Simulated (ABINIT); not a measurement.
Some values are withheld and marked by numbers in brackets.

## InP (F-43m): third-order response

The structure is cubic, space group F-43m (No. 216). The conventional cell has a = 5.823 Å, b = 5.823 Å, c = 5.823 Å, α = 90.00°, β = 90.00°, γ = 90.00°. Nearest to In lie 4 P at 2.52 Å. Nearest to P lie 4 In at 2.52 Å. Farther neighbours are not listed.

```xyz
2
Lattice="-2.9115 0.0000 2.9115 0.0000 2.9115 2.9115 -2.9115 2.9115 0.0000" Properties=species:S:1:pos:R:3 pbc="T T T"
In    0.0000    0.0000    0.0000
P    -1.4557    1.4557    1.4557
```

- method: DFT LDA, scalar-relativistic, plane waves, PseudoDojo norm-conserving pseudopotentials
- program: ABINIT 10.8.3
- settings of one run: cutoff 31 Ha, 8×8×8 k-mesh, nonlocal form Legendre, fixed occupations, q point (0, 0, 0), field response on, Raman on, tolvrs 1.00e-10
- notes: The database entry behind the starting cell differs from later determinations by our own check (0.1 to 0.3 % short, probably kX units). The program’s warnings: input ival=0 not equal disk file ival=9
. The base run prints -0.58 GPa, mostly the error of a finite basis; the relaxation, with a smoothed and higher cutoff, had brought the cell to rest. These are harmonic frequencies at zero temperature: anharmonic shifts and linewidths and thermal expansion are left out.
- space group after relaxation: F-43m
- volume per atom: 24.7 Å³
- highest optical zone-centre mode (no LO-TO term): [1]
- highest mode moved by the LO-TO term: 337.6 cm⁻¹
- mean high-frequency dielectric constant: 11.5
- largest Born charge in size (third of the trace): 2.46 e
- mean static dielectric constant: 14.2
- imaginary optical modes at the zone centre (no q mesh in this session): none

Fill in the bracketed values.

[1] highest optical zone-centre mode (no LO-TO term) (InP): 304.1 cm⁻¹. The largest Raman activity of InP (F-43m) lies at 304 cm⁻¹ and the strongest infrared line at 304 cm⁻¹ (transverse modes).

Wall times in the study that this comes from, which may hold more runs than are used here (ABINIT, LDA, InP, 2 atoms), on shared hosts:

| run | k-mesh | cutoff | hardware | runs | wall time |
| --- | --- | --- | --- | --- | --- |
| single point | 6×6×6 | 31 Ha | 4 MPI ranks of Arm Neoverse V1 | 1 | 8.5 s |
| relax cell and atoms | 10×10×10 | 39 Ha | 4 MPI ranks of Arm Neoverse V1 | 1 | 1.7 min |
| single point | 8×8×8 | 31 Ha | 4 MPI ranks of Arm Neoverse V1 | 1 | 33 s |
| non-self-consistent bands | 12×12×12 | 31 Ha | 4 MPI ranks of Arm Neoverse V1 | 1 | 19 s |
| zone-centre linear response | 8×8×8 | 31 Ha | 4 MPI ranks of Arm Neoverse V1 | 1 | 67 min |
| zone-centre analysis | 8×8×8 | 31 Ha | 1 thread of Arm Neoverse V1 | 2 | 0.77 to 0.78 s each |

Each time is that of one step. Some steps read the files of earlier runs, which need not all be listed here.

[Host names and launcher messages were left out of these logs when they were recorded.]

[Logs are printed without paths, hosts, clocks, repeated set-up lines and the standing remarks that a program may print on its own settings, such as how far it seeks lower states.]

[Hosts, paths, dates, database ids (printed as entryN), source tags and the programs' standing remarks are cut or masked in the printed files.]
